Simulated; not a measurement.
# The vacancy V_O in In2O3 (R-3c) at charge +2, part 2 of 2

One charge state (+2) of a vacancy in In2O3 (R-3c), run in a cell of 80 host atoms with 1 O taken out.

Plane-wave PAW DFT, r2SCAN; relaxation and single points of a defect supercell at fixed charge in a uniform background.

So far: Starting point; Geometry, r2SCAN.

### 3. Levels and charges at this geometry

Level of this step: plane-wave PAW DFT, r2SCAN; single point of a charged defect supercell on the structure relaxed with r2SCAN; PAW set soft_1.

Defect states can disperse in a cell of this size, so the energy is taken again at a 2×2×2 shifted mesh, on the relaxed structure. This run also reports how far each state near the gap is spread.

The sampling is now a 2×2×2 shifted mesh.

qp2.point/input.yaml

```yaml
crystal:
  checkpoint: "../qp2.relax.run"
  host: checkpoint
total_charge: 2
basis:
  ecutwfc: 500
  xc_grid: 2
hamiltonian:
  xc: r2scan
  pseudopotentials: { kind: paw, paw: { folder: soft_1 } }
kpoints:
  mp_grid: { grid: [2, 2, 2], shift: [0.5, 0.5, 0.5] }
scf:
  occupations: { method: fermi_dirac, width: 0.01 }
  max_iter: 80
output:
  forces: true
  eigenvalues: true
  charged_corrections:
    epsilon: [5.22, 5.22, 4.98]
    static_epsilon: [12.14, 12.14, 15.15]
    defect_position: [0.523294, 0.375, 0.726706]
  eigenstates: { localisation: true }
  populations: true
  band_densities: [{ bands: [v1, v1] }, { bands: [c1, c1] }]
  write_density: true
  write_potential: true
  volumetric_format: npy
checkpoint:
  read: "../qp2.relax.run"
  write: "../qp2.point.run"
  compress: false
  write_wavefunctions: false
  write_every: 100000
```

The run is started by

```sh
dft run input.yaml --threads 8 --pin off --max-ram 15073MiB --backend cpu --events-out ev --progress --plain --runs-dir out
```

Numbers of over 12 decimals in the logs are rounded to 6 here.

Log:

```text
[...]
crystal.checkpoint: the structure is that of <dir>, a `relax` run, at its step 4: its result, under r2scan at a charge of 2 e; 79 atoms read, 0 with a starting moment; crystal.structure_sha256 for this input is
[...]
Crystal: 79 atoms, lattice volume = 1020.616 Å³
Basis set: ecut = 500 eV, 25859 PW (Γ), exchange–correlation on 180×180×180 points (8 copies of the dense FFT grid, shifted against one another)
Bands: 427, of which v1, the nominal top of the filled ones, is band 348 counted from 1 (347 counted from 0)
Symmetry: 1 space group operations
[...]
k-points: 4 of 8 (time reversal used)
[...]
Stability of the state it starts from, as read at its close in the unpolarized treatment: not read negative (Ritz values of 1 − χ₀K, real part plus size of imaginary part, from 1.0 to 1.1, by its mixing steps under no symmetry)
[...]
SCF iter   6: F=-206344.330898 eV  HF=-206344.330898 eV  |F-HF|=1.59e-8  |Δ(HF+E_count)|=   7.66e-8  Δρ=2.46e-6  dr2=6.87e-8  dr2_τ=5.26e-9  ethr=1.44e-11  ⟨swp⟩=9.5  Hψ=12064  notcnv=0
SCF 1 converged in 6 iterations: F = -206344.330898 eV  dr2 = 6.87e-8
[...]
SCF converged after 6 iterations
Free energy (F): -206344.330898 eV
[...]
Internal energy: -206344.330898 eV  (E = F + TS)
E sigma→0 (E₀):  -206344.330898 eV
Fermi energy:    9.368309 eV
[...]
--- Forces (eV/Å), atoms counted from 1 ---
  atom   1  In     0.00120909     0.00536006     0.00081365
  atom   2  In    -0.00132473    -0.00473906    -0.00041907
  [... 3 atoms left out ...]
  atom   6  O     -0.00618826     0.00253116    -0.00033093
  [... 4 atoms left out ...]
  atom  11  In     0.00152352     0.01364757     0.01745427
  atom  12  In     0.00771508     0.00828144    -0.01286685
  [... 5 atoms left out ...]
  atom  18  O      0.01770733     0.02088205     0.00029972
  atom  19  O     -0.02506370     0.00395137    -0.00496789
  [... 17 atoms left out ...]
  atom  37  O      0.00678577    -0.00397251    -0.00373440
  atom  38  O      0.00556556     0.02101755     0.00047406
  [... 14 atoms left out ...]
  atom  53  In    -0.00498057    -0.00124136    -0.00925254
  [... 5 atoms left out ...]
  atom  59  O      0.01844511    -0.01891489     0.00534756
  [... 13 atoms left out ...]
  atom  73  In     0.00814278    -0.01652650    -0.00626430
  [... 6 atoms left out ...]
  max |Σ_I F_I| component: 6.78e-4 eV/Å
[...]
F Makov-Payne    = n/a  (the rows are of the electrons' constant alone; dft place-levels tells what screens the charge)
[...]
--- Band table (eV) ---
[...]
[... further k-points left out ...]
--- Löwdin populations: 79 sites ---
  site symbol       q [e]
     0     In     11.7231
     1     In     11.7217
  [... 3 atoms left out ...]
     5      O      6.7630
  [... 4 atoms left out ...]
    10     In     11.7508
    11     In     11.7508
  [... 5 atoms left out ...]
    17      O      6.7553
    18      O      6.7695
  [... 17 atoms left out ...]
    36      O      6.7630
    37      O      6.7553
  [... 14 atoms left out ...]
    52     In     11.7537
  [... 5 atoms left out ...]
    58      O      6.7695
  [... 13 atoms left out ...]
    72     In     11.7539
  [... 6 atoms left out ...]
  spilling = 0.003609 (of n_electrons = 696.000000)
--- Band densities, each state counted as filled ---
  window                                       electrons  max residual (eV)  cut levels
  bands: [v1, v1]                               2.000000             2.3e-9           0
  bands: [c1, c1]                               2.000000             6.3e-5           0
```

The job ended after 1.9 min (8 threads of Arm Neoverse V2, shared host; peak memory 9.6 GiB; 15 min of CPU time).

Under r2SCAN at a 2×2×2 shifted mesh the largest force component on this structure is 0.03 eV/Å.

States next to the filling edge at the first k-point, on the run's own zero (eigenstates.tsv). The participation number counts the atoms that a state is spread over, of 79; bands count from 0.

```
spin  band  energy (eV)  occupation  participation  largest share on  share
both   342        8.325        2.00           39.1               O28   0.05
both   343        8.341        2.00           39.6               O49   0.06
both   344        8.343        2.00           43.0               O47   0.04
both   345        8.379        2.00           42.8               O40   0.04
both   346        8.391        2.00           26.9               O30   0.07
both   347        8.403        2.00           32.0               O10   0.06
both   348       10.324        0.00           57.5              In53   0.05
both   349       11.859        0.00           30.2              In53   0.10
both   350       12.683        0.00           54.4              In53   0.06
both   351       13.197        0.00           17.7              In53   0.15
both   352       13.349        0.00           30.3              In11   0.09
```

Under r2SCAN at the first k-point of a 2×2×2 shifted mesh, the highest filled state is spread over 32 of 79 atoms, and the lowest empty one, 1.92 eV above it, is spread over 57 of 79 atoms.

Valence electrons by atom (Löwdin), nearest atoms first, with the excess over far atoms of the same element, which can also hold differences between inequivalent host sites (the log counts sites from 0):

```
atom  distance from the centre (Å)  electrons  excess
In73                          2.38     11.754   0.031
In53                          2.39     11.754   0.031
In12                          2.43     11.751   0.028
In11                          2.43     11.751   0.028
 O37                          2.72      6.763  -0.011
  O6                          2.72      6.763  -0.011
 O38                          2.87      6.755  -0.018
 O18                          2.88      6.755  -0.018
```

Smooth density of the highest filled band in the bc plane at fractional x = 0.523, through the centre, with atoms of O and In within 0.45 Å of it.

Values in units of 1e-2 Å⁻³, 13 rows by 16 columns, each cell a mean:
```
0.0 0.0 0.0 0.0 0.0 0.0 0.0 0.0 0.0 0.0 0.0 0.0 0.0 0.1 0.1 0.0
0.0 0.1 0.0 0.0 0.0 0.0 0.0 0.0 0.0 0.0 0.0 0.0 0.0 0.0 0.0 0.0
0.1 0.7 0.2 0.0 0.0 0.0 0.0 0.0 0.2 0.7 0.1 0.0 0.1 0.5 0.2 0.0
0.0 0.1 0.2 0.0 0.0 0.0 0.0 0.0 0.0 0.3 0.1 0.0 0.0 0.6 1.1 0.0
0.0 0.0 0.0 0.0 0.0 0.0 0.0 0.0 0.0 0.0 0.0 0.0 0.0 0.1 0.4 0.1
0.0 0.1 0.0 0.0 0.0 0.0 0.0 0.0 0.0 0.0 0.0 0.0 0.0 0.0 0.0 0.0
0.0 0.0 0.0 0.0 0.0 0.0 0.0 0.0 0.0 0.0 0.0 0.0 0.0 0.1 0.0 0.0
0.0 0.0 0.0 0.0 0.0 0.0 0.0 0.0 0.0 0.0 0.0 0.0 0.0 0.0 0.0 0.0
0.1 0.3 0.1 0.0 0.2 0.2 0.0 0.0 0.2 0.7 0.2 0.0 0.1 0.2 0.0 0.0
0.1 1.5 1.0 0.0 0.3 3.3 1.5 0.1 0.2 3.1 2.1 0.1 0.1 1.8 1.9 0.1
0.0 0.1 0.3 0.0 0.0 0.4 3.1 0.7 0.0 0.3 0.7 0.1 0.0 0.6 2.2 0.3
0.0 0.1 0.0 0.0 0.0 0.0 0.1 0.2 0.1 0.3 0.0 0.0 0.0 0.0 0.1 0.1
0.0 0.0 0.0 0.0 0.0 0.1 0.0 0.0 0.0 0.2 0.1 0.0 0.1 0.1 0.0 0.0
```
Columns run along b (11.6 Å), rows up along c (11.6 Å). Atoms in or near the plane, at fractional coordinates: O at (0.13, 0.27), O at (0.13, 0.77), O at (0.62, 0.27), O at (0.62, 0.77), In at (0.07, 0.07), O at (0.37, 0.23), In at (0.07, 0.57), In at (0.57, 0.07), O at (0.88, 0.23), O at (0.87, 0.73).

Smooth density of the lowest empty band in the bc plane at fractional x = 0.523, through the centre, with atoms of O and In within 0.45 Å of it.

Values in units of 1e-2 Å⁻³, 13 rows by 16 columns, each cell a mean:
```
0.1 0.1 0.1 0.1 0.1 0.1 0.2 0.2 0.1 0.1 0.1 0.1 0.0 0.1 0.1 0.1
0.1 0.0 0.2 0.5 0.9 1.1 1.0 0.4 0.1 0.1 0.1 0.1 0.0 0.1 0.2 0.3
0.3 0.7 1.1 0.9 2.4 2.9 2.7 1.2 0.3 0.9 0.3 0.3 0.1 0.3 0.2 0.3
0.3 0.4 1.8 0.4 2.3 3.8 4.0 3.2 1.1 1.6 0.4 0.3 0.2 1.1 1.5 0.2
0.2 0.3 0.1 0.0 0.6 1.8 3.0 4.0 3.1 1.0 0.3 0.1 0.1 0.1 0.1 0.1
0.1 0.1 0.2 0.1 0.0 0.2 0.8 1.7 2.3 1.2 0.7 0.1 0.0 0.0 0.0 0.1
0.1 0.1 0.1 0.2 0.1 0.1 0.1 0.3 0.6 0.7 0.4 0.1 0.0 0.0 0.0 0.1
0.1 0.0 0.1 0.1 0.1 0.2 0.2 0.2 0.1 0.1 0.1 0.1 0.1 0.1 0.1 0.1
0.0 0.0 0.0 0.0 0.0 0.1 0.2 0.1 0.0 0.1 0.0 0.1 0.0 0.1 0.1 0.1
0.0 0.2 0.2 0.0 0.0 0.7 0.7 0.1 0.0 0.3 0.2 0.1 0.1 0.9 0.6 0.1
0.1 0.1 0.2 0.0 0.1 0.3 0.7 0.1 0.1 0.1 0.1 0.0 0.0 0.2 0.9 0.2
0.1 0.1 0.1 0.1 0.1 0.1 0.1 0.1 0.1 0.0 0.1 0.0 0.0 0.0 0.0 0.1
0.2 0.2 0.1 0.1 0.0 0.0 0.1 0.1 0.1 0.1 0.1 0.1 0.0 0.0 0.0 0.1
```
Columns run along b (11.6 Å), rows up along c (11.6 Å). Atoms in or near the plane, at fractional coordinates: O at (0.13, 0.27), O at (0.13, 0.77), O at (0.62, 0.27), O at (0.62, 0.77), In at (0.07, 0.07), O at (0.37, 0.23), In at (0.07, 0.57), In at (0.57, 0.07), O at (0.88, 0.23), O at (0.87, 0.73).

Valence density in the bc plane at fractional x = 0.523, through the centre, with atoms of O and In within 0.45 Å of it. It is the smooth field of the valence electrons, not physical close to the nuclei.

Values in e/Å³, 13 rows by 16 columns, each cell a mean:
```
0.0 0.1 0.2 0.1 0.2 0.5 0.4 0.1 0.0 0.1 0.1 0.1 0.2 0.5 0.4 0.1
0.2 0.1 0.1 0.1 0.1 0.2 0.4 0.3 0.2 0.1 0.1 0.1 0.1 0.3 0.6 0.3
0.4 1.8 1.0 0.1 0.0 0.0 0.1 0.1 0.6 1.8 0.6 0.1 0.3 1.5 0.8 0.2
0.2 1.3 1.9 0.3 0.1 0.0 0.0 0.1 0.3 1.7 1.6 0.3 0.3 3.2 4.7 0.6
1.3 1.7 0.4 0.2 0.1 0.0 0.0 0.1 0.4 1.3 0.6 0.2 0.1 0.2 0.9 0.6
1.0 4.1 1.6 0.2 0.2 0.2 0.0 0.0 0.3 2.8 2.7 0.3 0.2 0.2 0.1 0.1
0.1 0.4 0.5 0.2 0.3 0.4 0.2 0.0 0.0 0.2 0.8 0.3 0.3 0.5 0.2 0.0
0.1 0.0 0.1 0.1 0.1 0.4 0.7 0.2 0.1 0.0 0.1 0.1 0.1 0.3 0.6 0.2
0.3 0.4 0.2 0.1 0.2 0.4 0.4 0.3 0.4 0.6 0.2 0.1 0.2 0.4 0.4 0.3
0.3 2.0 1.7 0.2 0.4 3.3 2.8 0.3 0.4 2.3 1.6 0.2 0.4 3.2 2.9 0.3
0.4 0.7 1.0 0.3 0.1 1.3 3.4 0.8 0.5 0.7 0.8 0.3 0.1 1.2 3.4 0.9
1.4 3.8 1.0 0.1 0.1 0.1 0.2 0.3 1.5 4.3 1.1 0.1 0.1 0.1 0.2 0.3
0.2 1.8 1.4 0.2 0.3 0.3 0.1 0.0 0.2 1.7 1.4 0.2 0.3 0.3 0.1 0.0
```
Columns run along b (11.6 Å), rows up along c (11.6 Å). Atoms in or near the plane, at fractional coordinates: O at (0.13, 0.27), O at (0.13, 0.77), O at (0.62, 0.27), O at (0.62, 0.77), In at (0.07, 0.07), O at (0.37, 0.23), In at (0.07, 0.57), In at (0.57, 0.07), O at (0.88, 0.23), O at (0.87, 0.73).

From the caveats of place-levels on the r2SCAN run of this state at a 2×2×2 shifted mesh, each cut to its opening words:

- charge +2: it parts from the run at its places by a charge that spreads by about 2.2 Å along one vector (1.6 Å or more is wide), by its potential at epsilon [5.22, 5.22, [...]
- charge +2: its displacements don't fall off away from the defect: farther atoms stand 0.028 Å off the host's places

### 4. Results

- charge: +2
- total moment: none, the run has no spin polarisation
- energy gained in the first finished relaxation of this state as set up: 2.45 eV, from the randomly displaced start
- largest displacement from the ideal sites: 0.25 Å
- atoms nearest to the centre: In 2.38, In 2.39, In 2.43, In 2.43, O 2.72, O 2.72 Å
- highest filled state at the first k-point: spread over 32 of 79 atoms
- lowest empty state at the first k-point: 1.92 eV above it, spread over 57 of 79 atoms

In words: At charge +2 the cell relaxes by 2.45 eV from its start (a figure that depends in part on that start) in its first finished relaxation; after the last one (r2SCAN) atoms stand up to 0.25 Å from the ideal sites; at the first k-point the highest filled state is spread over 32 of 79 atoms and the lowest empty one lies 1.92 eV above it. place-levels (r2SCAN) holds charge +2 at 0 μB, and puts (+2/+1) at 1.78 eV above the valence top, with a gap of 1.80 eV. The energy fell by 2.453 eV from the randomly displaced start; against the sites as typed, In73 ends farthest off, by 0.25 Å, once the mean shift is taken out. Against a neutral run at the same places, place-levels reads the difference in charge as wide (2.19 Å where it is widest against the cell, wide from 1.57 Å); the carrier so read can be that of either run. Keep in mind: r2SCAN makes the gap too small and tends to spread out bound carriers; spin–orbit coupling, which can matter with heavy atoms, is left out.

[Logs are printed without paths, hosts, clocks, repeated set-up lines and the standing remarks that a program may print on its own settings, such as how far it seeks lower states.]

[Hosts, paths, dates, database ids (printed as entryN), source tags and the programs' standing remarks are cut or masked in the printed files.]

[A defect's name tells the site on which it was built; relaxed atoms can leave that site.]

[For some hosts the program warned that the k-mesh of the response run may be too coarse for force constants and the static dielectric constant; such warnings are not shown here.]
